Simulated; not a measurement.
## Polarisability and absorbance of two-dimensional Ba2CaP2 (model structure)

Aim: how much light one layer of Ba2CaP2 (model structure) absorbs, and at which energies. The cell was made here by substitution or stacking, whether or not such a phase is known.

Program: an electronic-structure code. Level of theory: DFT, PBE, plane-wave PAW, default files, scalar-relativistic, independent-particle optical response without local fields. Results are calculated unless marked as measured.

### Step 1. The starting structure

The cell holds 5 atoms: 2 Ba, 1 Ca and 2 P. Its edges and angles: a = 4.168 Å, b = 4.168 Å, c = 36.315 Å, α = 90.0°, β = 90.0°, γ = 120.0°. All N replaced by P in a single layer of Ba2CaN2. Vacuum lies along c. The height across the vacuum is the one that the program set for its solve, not the one typed.

### Step 2. Relaxation

The structure was built or cut out here, so it is relaxed before any spectrum is computed.

This step: DFT, PBE, plane-wave PAW, default files, scalar-relativistic, relaxation.

File input.yaml:

```yaml
crystal:
  lattice:
    - [4.1684592, 0.0, 0.0]
    - [-2.0842296, 3.60999157, 0.0]
    - [0.0, 0.0, 21.75876208]
  atoms:
    - { symbol: Ba, position: [0.0, 0.0, 0.35620392] }
    - { symbol: Ba, position: [0.33333333, 0.66666667, 0.64379608] }
    - { symbol: Ca, position: [0.66666667, 0.33333333, 0.5] }
    - { symbol: P, position: [0.0, 0.0, 0.57682887] }
    - { symbol: P, position: [0.33333333, 0.66666667, 0.42317113] }
  periodic: [true, true, false]
kpoints:
  mp_grid: { grid: [7, 7, 1] }
scf:
  occupations: { method: fermi_dirac, width: 0.05 }
hamiltonian:
  xc: pbe
  pseudopotentials: { kind: paw }
output:
  forces: true
  stress: true
relax:
  f_tol: 0.02
  max_steps: 50
  cell: {}
```

The run is started by

```console
dft run input.yaml --threads 4 --pin off --max-ram 8192MiB --backend cpu --events-out ev --progress --plain --runs-dir out
```

Numbers of over 12 decimals in the logs are rounded to 6 here.

The log of the run:

```text
Warning: crystal.periodic: the lattice vector that does not repeat stood 0.000° off the slab's normal, 21.759 Å along it as the deck builds it. The run solves the slab on a vector along the normal, 36.315 Å long, with every atom where it was (on the deck's vector they left 15.50 Å outside them, and the widest stretch free of ions among them is 1.67 Å). A fractional position that the run reports is one of the run's ce [...]
crystal.periodic: the lattice vector that does not repeat stood 0.000° off the slab's normal, 21.759 Å along it as the deck builds it. The run solves the slab on a vector along the normal, 36.315 Å long, with every atom where it was (on the deck's vector they left 15.50 Å outside them, and the widest stretch free of ions among them is 1.67 Å). A fractional position that the run reports is one of the run's cell, which [...]
Engine: dft, x86_64-unknown-linux-gnu
Pseudopotentials: kind: paw
Pseudopotential: Ba, paw, valence charge 10, recommended cutoff 420 eV (normal), Ba.paw
Pseudopotential: Ca, paw, valence charge 10, recommended cutoff 420 eV (normal), Ca.paw
Pseudopotential: P, paw, valence charge 5, recommended cutoff 420 eV (normal), P.paw
Functional definition: PBE
  parameter kappa = 0.804
  parameter beta = 0.066725
  exchange = pbe_x(kappa = kappa, mu = beta*pi^2/3)
  correlation = pbe_c(beta = beta)
Crystal: 5 atoms, lattice volume = 546.476 Å³
Basis set: ecut = 420 eV, 10531 PW (Γ), exchange–correlation on 60×60×486 points (8 copies of the dense FFT grid, shifted against one another)
Bands: 25, of which v1, the nominal top of the filled ones, is band 20 counted from 1 (19 counted from 0)
Symmetry: 12 space group operations
Space group: P-3m1 (ITA 164), of the structure as read, at distance tolerance 8.2e-5 Å
k-points: 8 of 49
Non-local potential: Ba, projectors of the file, l = 0: 3, l = 1: 2, l = 2: 2, l = 3: 2
Non-local potential: Ca, projectors of the file, l = 0: 3, l = 1: 2, l = 2: 2
Non-local potential: P, projectors of the file, l = 0: 2, l = 1: 2, l = 2: 2
PAW form: soft (Blöchl's): semilocal exchange-correlation on the pseudo side does not see the compensation charge
PAW one-centre angular grid: Ba, 194 points (default); XC on 64 Gauss nodes
PAW one-centre angular grid: Ca, 110 points (default); XC on 64 Gauss nodes
PAW one-centre angular grid: P, 110 points (default); XC on 64 Gauss nodes
Initial density: superposition of atomic densities (neutral atoms: chi_scale 0, normalization atom), corrected by the library's trained network
Initial wavefunctions: pseudopotential atomic-orbital guess
Functional: x = pbe(κ = 0.804, μ = 0.219515), c = pbe(β = 0.066725)
SCF iter   1: F=—  HF=-15230.821865 eV  |F-HF|=—  |Δ(HF+E_count)|=         —  Δρ=2.20e-3  dr2=2.83e-1  ethr=1.77e-3  ⟨swp⟩=17.9  Hψ=1907  notcnv=0
preconditioner: auto → LDOS  [metal: Δε(μ)=0.172 eV  Ē_g=8.759 eV  σ=0.050 eV  W_gap=0.49  n_scr=38 (ndim 8)  ℏωp=8.4 eV  f_vac=0.676  D(μ)=0.69/eV (n_scr^D=4)  β→1.0]
SCF iter   2: F=—  HF=-15230.918617 eV  |F-HF|=—  |Δ(HF+E_count)|=   9.68e-2  Δρ=3.81e-3  dr2=1.07e0  ethr=7.07e-4  ⟨swp⟩=5.0  Hψ=515  notcnv=0  defer=2  recentre
preconditioner: auto → Resta (q_TF=auto, 1.765 Å⁻¹)  ε∞=1.9  [insulator: Δε(μ)=0.517 eV  Ē_g=8.790 eV  σ=0.050 eV  W_gap=0.97  n_scr=38 (ndim 8)  ℏωp=8.4 eV  f_vac=0.695  D(μ)=0.05/eV (n_scr^D=0)  ε∞_Penn≈1.9  vacuum switching on, ρ_ref=5.6e-3 e/Å³  β→0.5]
SCF iter   3: F=—  HF=-15230.791177 eV  |F-HF|=—  |Δ(HF+E_count)|=   1.27e-1  Δρ=8.26e-4  dr2=3.31e-2  ethr=7.07e-4  ⟨swp⟩=4.4  Hψ=391  notcnv=0  defer=2
SCF iter   4: F=—  HF=-15230.791161 eV  |F-HF|=—  |Δ(HF+E_count)|=   1.57e-5  Δρ=2.78e-4  dr2=2.57e-3  ethr=8.28e-5  ⟨swp⟩=3.4  Hψ=340  notcnv=0  defer=2
SCF iter   5: F=—  HF=-15230.791783 eV  |F-HF|=—  |Δ(HF+E_count)|=   6.22e-4  Δρ=9.57e-5  dr2=8.40e-5  ethr=6.42e-6  ⟨swp⟩=2.9  Hψ=382  notcnv=0  defer=2
SCF iter   6: F=—  HF=-15230.791712 eV  |F-HF|=—  |Δ(HF+E_count)|=   7.10e-5  Δρ=3.99e-5  dr2=2.05e-5  ethr=2.10e-7  ⟨swp⟩=3.0  Hψ=412  notcnv=0  defer=2
SCF iter   7: F=—  HF=-15230.791725 eV  |F-HF|=—  |Δ(HF+E_count)|=   1.30e-5  Δρ=1.12e-5  dr2=2.62e-6  ethr=5.11e-8  ⟨swp⟩=2.6  Hψ=308  notcnv=0  defer=2
SCF iter   8: F=-15230.791727 eV  HF=-15230.791727 eV  |F-HF|=1.66e-7  |Δ(HF+E_count)|=   1.82e-6  Δρ=2.86e-6  dr2=6.87e-8  ethr=2.50e-10  ⟨swp⟩=5.2  Hψ=1094  notcnv=0
SCF 1 converged in 8 iterations: F = -15230.791727 eV  dr2 = 6.87e-8
  greatest PAW one-centre occupation: 0.995 electrons in one spin orbital (limit 2), on the Ca atom at site 2 (counted from 0), in its partial waves of l = 0
relax step   1: F+E_penalty+E_count = -15230.79172674 eV  Δ(F+E_penalty+E_count) = +0.000e0 eV  max|allowed force component| = 1.487e0 eV/Å  Δτ_max = 0.0000 Å  P = +9.929 N/m  Ω = 546.476 Å³  fix = [c, alpha, beta]  reactions: c +0.000 N/m  (8 SCF iters, dr2 threshold 1.00e-7 eV, accepted)
Crystal: 5 atoms, lattice volume = 569.878 Å³
Basis set: ecut = 420 eV, 11095 PW (Γ), exchange–correlation on 60×60×486 points (8 copies of the dense FFT grid, shifted against one another)
Initial density: handed on by an earlier stage of this run
Initial wavefunctions: those handed on with the density
SCF iter   1: F=—  HF=-15231.588837 eV  |F-HF|=—  |Δ(HF+E_count)|=         —  Δρ=7.93e-3  dr2=4.45e0  ethr=3.10e-3  ⟨swp⟩=13.0  Hψ=1290  notcnv=0
preconditioner: auto → LDOS  [metal: Δε(μ)=0.029 eV  Ē_g=8.272 eV  σ=0.050 eV  W_gap=0.14  n_scr=50 (ndim 8)  ℏωp=8.2 eV  f_vac=0.672  D(μ)=4.46/eV (n_scr^D=12)  β→1.0]
SCF iter   2: F=—  HF=-15231.317862 eV  |F-HF|=—  |Δ(HF+E_count)|=   2.71e-1  Δρ=2.57e-3  dr2=9.01e-2  ethr=3.10e-3  ⟨swp⟩=4.5  Hψ=477  notcnv=0
SCF iter   3: F=—  HF=-15231.333798 eV  |F-HF|=—  |Δ(HF+E_count)|=   1.59e-2  Δρ=1.86e-3  dr2=2.45e-1  ethr=2.25e-4  ⟨swp⟩=4.8  Hψ=525  notcnv=0
SCF iter   4: F=—  HF=-15231.314888 eV  |F-HF|=—  |Δ(HF+E_count)|=   1.89e-2  Δρ=9.44e-4  dr2=6.12e-2  ethr=2.25e-4  ⟨swp⟩=3.9  Hψ=399  notcnv=0
SCF iter   5: F=—  HF=-15231.308317 eV  |F-HF|=—  |Δ(HF+E_count)|=   6.57e-3  Δρ=2.02e-4  dr2=1.32e-3  ethr=1.53e-4  ⟨swp⟩=2.2  Hψ=285  notcnv=0
SCF iter   6: F=—  HF=-15231.308046 eV  |F-HF|=—  |Δ(HF+E_count)|=   2.71e-4  Δρ=7.75e-5  dr2=2.65e-4  ethr=3.31e-6  ⟨swp⟩=3.4  Hψ=372  notcnv=0
SCF iter   7: F=—  HF=-15231.307897 eV  |F-HF|=—  |Δ(HF+E_count)|=   1.50e-4  Δρ=2.51e-5  dr2=5.66e-5  ethr=6.64e-7  ⟨swp⟩=2.1  Hψ=292  notcnv=0
SCF iter   8: F=—  HF=-15231.307892 eV  |F-HF|=—  |Δ(HF+E_count)|=   4.56e-6  Δρ=1.02e-5  dr2=9.37e-6  ethr=1.42e-7  ⟨swp⟩=1.5  Hψ=230  notcnv=0
[...]
SCF iter   3: F=—  HF=-15231.533286 eV  |F-HF|=—  |Δ(HF+E_count)|=   7.83e-2  Δρ=7.57e-4  dr2=2.11e-2  ethr=3.28e-4  ⟨swp⟩=5.5  Hψ=479  notcnv=0
SCF iter   4: F=—  HF=-15231.532209 eV  |F-HF|=—  |Δ(HF+E_count)|=   1.08e-3  Δρ=1.22e-4  dr2=1.42e-4  ethr=5.28e-5  ⟨swp⟩=2.1  Hψ=348  notcnv=0
SCF iter   5: F=—  HF=-15231.532015 eV  |F-HF|=—  |Δ(HF+E_count)|=   1.94e-4  Δρ=3.19e-5  dr2=7.16e-5  ethr=3.54e-7  ⟨swp⟩=3.2  Hψ=442  notcnv=0
SCF iter   6: F=—  HF=-15231.532010 eV  |F-HF|=—  |Δ(HF+E_count)|=   5.12e-6  Δρ=5.24e-6  dr2=5.74e-7  ethr=1.79e-7  ⟨swp⟩=2.2  Hψ=267  notcnv=0
SCF iter   7: F=-15231.532010 eV  HF=-15231.532010 eV  |F-HF|=4.88e-8  |Δ(HF+E_count)|=   6.07e-7  Δρ=2.12e-6  dr2=9.60e-8  ethr=1.25e-9  ⟨swp⟩=7.0  Hψ=1034  notcnv=0
SCF 3 converged in 7 iterations: F = -15231.532010 eV  dr2 = 9.60e-8
relax step   3: F+E_penalty+E_count = -15231.53201033 eV  Δ(F+E_penalty+E_count) = -2.241e-1 eV  max|allowed force component| = 1.444e-1 eV/Å  Δτ_max = 0.0607 Å  P = +1.844 N/m  Ω = 606.352 Å³  energy of the carried Pulay correction = -6.386e-4 eV  fix = [c, alpha, beta]  reactions: c +0.000 N/m  (7 SCF iters, dr2 threshold 5.00e-7 eV, accepted)
[...]
relax step   4: F+E_penalty+E_count = -15231.63322272 eV  Δ(F+E_penalty+E_count) = -1.012e-1 eV  max|allowed force component| = 1.471e-1 eV/Å  Δτ_max = 0.1914 Å  P = +0.119 N/m  Ω = 660.251 Å³  energy of the carried Pulay correction = -1.160e-3 eV  fix = [c, alpha, beta]  reactions: c +0.000 N/m  (9 SCF iters, dr2 threshold 5.00e-7 eV, accepted)
[...]
relax step   5: F+E_penalty+E_count = -15231.63916373 eV  Δ(F+E_penalty+E_count) = -5.941e-3 eV  max|allowed force component| = 3.456e-2 eV/Å  Δτ_max = 0.0301 Å  P = -0.068 N/m  Ω = 667.106 Å³  energy of the carried Pulay correction = -1.223e-3 eV  fix = [c, alpha, beta]  reactions: c -0.000 N/m  (6 SCF iters, dr2 threshold 5.00e-7 eV, accepted)
[...]
relax step   6: F+E_penalty+E_count = -15231.63950587 eV  Δ(F+E_penalty+E_count) = -3.421e-4 eV  max|allowed force component| = 1.034e-2 eV/Å  Δτ_max = 0.0099 Å  P = -0.029 N/m  Ω = 668.366 Å³  energy of the carried Pulay correction = -1.234e-3 eV  fix = [c, alpha, beta]  reactions: c -0.000 N/m  (6 SCF iters, dr2 threshold 7.47e-8 eV, accepted)
[...]
relax step   7: F+E_penalty+E_count = -15231.64765712 eV  Δ(F+E_penalty+E_count) = -8.151e-3 eV  max|allowed force component| = 1.059e-2 eV/Å  Δτ_max = 0.0000 Å  P = +0.072 N/m  Ω = 668.366 Å³  fix = [c, alpha, beta]  reactions: c +0.000 N/m  stress off target by 7.20e-2 N/m on what of the cell is left free  SCF on the basis re-selected at this cell (its energy is not comparable with the rows above)  (8 SCF iters)
[...]
relax step   8: F+E_penalty+E_count = -15231.64805437 eV  Δ(F+E_penalty+E_count) = -3.972e-4 eV  max|allowed force component| = 5.409e-3 eV/Å  Δτ_max = 0.0179 Å  P = -0.027 N/m  Ω = 673.104 Å³  energy of the carried Pulay correction = -4.464e-5 eV  fix = [c, alpha, beta]  reactions: c -0.000 N/m  (8 SCF iters, dr2 threshold 4.90e-9 eV, accepted)
iter 1 solved again at ethr=5.59e-6 eV; its pass at ethr=3.10e-3 eV (dr2=2.24e-3 eV) is discarded
SCF iter   1: F=—  HF=-15231.647888 eV  |F-HF|=—  |Δ(HF+E_count)|=         —  Δρ=2.90e-6  dr2=7.25e-8  ethr=5.59e-6  ⟨swp⟩=3.5  Hψ=2234  notcnv=0
eigensolver tolerance schedule: the retry pair's looser diagonalisation over-reported the residual by 30869.23 of it (diagonalisation noise at an unbounded share of the residual, at the tolerance the schedule requests for it); recorded, not acted on — ethr = c·dr2/N_el stays at c = 1.0e-1
preconditioner: auto → LDOS  [insulator: Δε(μ)=0.299 eV  Ē_g=8.647 eV  σ=0.050 eV  W_gap=0.68  n_scr=60 (ndim 8)  ℏωp=7.6 eV  f_vac=0.700  D(μ)=0.79/eV (n_scr^D=4)  ε∞_Penn≈1.8  β→1.0]
SCF iter   2: F=—  HF=-15231.648099 eV  |F-HF|=—  |Δ(HF+E_count)|=   2.11e-4  Δρ=3.13e-6  dr2=5.92e-7  ethr=1.81e-10  ⟨swp⟩=5.5  Hψ=734  notcnv=0
SCF iter   3: F=—  HF=-15231.648099 eV  |F-HF|=—  |Δ(HF+E_count)|=   7.75e-8  Δρ=1.33e-6  dr2=2.01e-8  ethr=1.81e-10  ⟨swp⟩=2.1  Hψ=316  notcnv=0
SCF iter   4: F=—  HF=-15231.648099 eV  |F-HF|=—  |Δ(HF+E_count)|=   3.80e-7  Δρ=7.02e-7  dr2=1.42e-8  ethr=5.03e-11  ⟨swp⟩=3.1  Hψ=351  notcnv=0
SCF iter   5: F=—  HF=-15231.648099 eV  |F-HF|=—  |Δ(HF+E_count)|=   3.45e-7  Δρ=1.82e-7  dr2=7.72e-10  ethr=3.56e-11  ⟨swp⟩=2.5  Hψ=318  notcnv=0
SCF iter   6: F=—  HF=-15231.648099 eV  |F-HF|=—  |Δ(HF+E_count)|=   2.45e-8  Δρ=5.90e-8  dr2=1.50e-10  ethr=1.93e-12  ⟨swp⟩=2.6  Hψ=344  notcnv=0
SCF iter   7: F=—  HF=-15231.648099 eV  |F-HF|=—  |Δ(HF+E_count)|=   5.01e-9  Δρ=2.40e-8  dr2=2.26e-11  ethr=1.00e-12  ⟨swp⟩=1.8  Hψ=225  notcnv=0
SCF iter   8: F=-15231.648099 eV  HF=-15231.648099 eV  |F-HF|=2.22e-10  |Δ(HF+E_count)|=  1.16e-10  Δρ=6.59e-9  dr2=1.18e-12  ethr=1.00e-12  ⟨swp⟩=8.9  Hψ=1143  notcnv=0
SCF 9 converged in 8 iterations: F = -15231.648099 eV  dr2 = 1.18e-12
relax step   9: F+E_penalty+E_count = -15231.64809890 eV  Δ(F+E_penalty+E_count) = -4.453e-5 eV  max|allowed force component| = 5.394e-3 eV/Å  Δτ_max = 0.0000 Å  P = -0.027 N/m  Ω = 673.104 Å³  fix = [c, alpha, beta]  reactions: c -0.000 N/m  stress off target by 2.75e-2 N/m on what of the cell is left free  SCF on the basis re-selected at this cell (its energy is not comparable with the rows above)  (8 SCF iters)
basis re-selected at this cell: Δ(F+E_penalty+E_count) = -4.453e-5 eV, ΔP = +0.000 N/m vs the last step (what re-selecting the basis moved, of the pressure what is left beyond the Pulay correction that the steps carried, after the strain that the cell walked since its last selection, with what the two solves' SCF thresholds leave and, on support functions, any second-order correction that the steps lacked; it is no m [...]
SCF converged after 8 iterations
Free energy (F): -15231.648099 eV
Harris-Foulkes:  -15231.648099 eV  (|F-HF|=2.22e-10)
Internal energy: -15231.639104 eV  (E = F + TS)
E sigma→0 (E₀):  -15231.643602 eV
Entropy (-TS):   -0.008994 eV (-1.799 meV/atom)
Fermi energy:    -1.608304 eV
--- Per-component energies (eV) ---
  E_band       = -580.368019
  E_kinetic    = 753.601661
  E_local      = -51164.773201  (includes V_loc(G=0)·N_el)
  E_nonlocal   = 246.013944
  E_hartree    = 25149.913458
  E_xc         = -596.254736
  E_vxc        = -563.824481  (∫ρ·V_xc dr)
  E_paw        = -12448.872004  (= ΣΔE_a)
  E_vpaw       = -151.212942  (= ΣTr[D̂ρ^β])
  E_aug_tail   = -0.000003  (compensation charges beyond the density's cutoff)
  E_ewald      = 22828.731777
  E_smearing   = -0.008994  (= −TS)
  E_closure    = -0.000000  (closes the sum)
  Σ components = -15231.648099   (vs F -15231.648099, Δ=0.00e0)
--- Forces (eV/Å), atoms counted from 1 ---
  atom   1  Ba     0.00000000    -0.00000000     0.00539383
  atom   2  Ba     0.00000000     0.00000000    -0.00539383
  atom   3  Ca     0.00000000     0.00000000     0.00000000
  atom   4  P      0.00000000     0.00000000    -0.00020264
  atom   5  P      0.00000000    -0.00000000     0.00020264
  max |Σ_I F_I| component: 8.10e-18 eV/Å
--- 2D stress c σ (N/m, compression-positive) ---
       -0.027468       0.000000       0.000000
       -0.000000      -0.027468      -0.000000
        0.000000      -0.000000      -0.000000
  P = ½ c Tr σ = -0.0275 N/m
--- Relaxed structure (7 steps of the walk, 7 accepted, 2 SCFs on fresh bases) ---
  F+E_penalty+E_count = -15231.64809890 eV   max|allowed force component| = 5.394e-3 eV/Å   (the final SCF, on the basis selected at the relaxed cell)
  cell:  # Å, volume = 673.1043 Å³
    - [4.626271, 0, 0]
    - [-2.313135, 4.006468, 0]
    - [0, 0, 36.315299]
  atoms:
    - { symbol: Ba, position: [-4.774633899264224e-17, -4.4408920922967716e-17, 0.215406] }
    - { symbol: Ba, position: [0.333333, 0.666667, 0.383756] }
    - { symbol: Ca, position: [0.666667, 0.333333, 0.299581] }
    - { symbol: P, position: [-5.0374880631394755e-17, -4.4408920922967716e-17, 0.345243] }
    - { symbol: P, position: [0.333333, 0.666667, 0.253920] }
```

The job ended after 18 s (4 threads of Intel Xeon 6975P-C (Granite Rapids), shared host; peak memory 1.1 GiB).

With the open boundary the program solves in a cell lengthened to 36.3 Å along the normal; volumes below are of that cell.

Relaxation path:

```tsv
step	energy less that of the first step (eV)	largest force component (eV/Å)	volume (Å³)
1	0.0000	1.4868	546.48
2	-0.5162	0.5027	569.88
3	-0.7403	0.1444	606.35
4	-0.8415	0.1471	660.25
5	-0.8474	0.0346	667.11
6	-0.8478	0.0103	668.37
7*	-0.8559	0.0106	668.37
8	-0.8563	0.0054	673.10
9*	-0.8564	0.0054	673.10
```

Relaxation steps marked * repeat the geometry before them on a plane-wave basis chosen anew for their cell, so energy and pressure can jump there.

The run keeps the 12 symmetry operations that it works with, so distortions that break them were not tested.

```tsv
cell as run	before	after	change
a (Å)	4.168	4.626	+11.0 %
b (Å)	4.168	4.626	+11.0 %
```

The atoms that moved most (Å, along periodic axes as changes of fractional coordinates times the final cell, across vacuum about the mean position):

```tsv
atom	dx	dy	dz	length
Ba1	0.000	0.000	0.072	0.072
Ba2	0.000	0.000	-0.072	0.072
P4	0.000	0.000	-0.013	0.013
P5	0.000	0.000	0.013	0.013
```

The relaxation ends with a largest force component of 0.0054 eV/Å.

(Part 1 of 2 ends here.)

[Logs are printed without paths, hosts, clocks, repeated set-up lines and the standing remarks that a program may print on its own settings, such as how far it seeks lower states.]

[Hosts, paths, dates, database ids (printed as entryN), source tags and the programs' standing remarks are cut or masked in the printed files.]
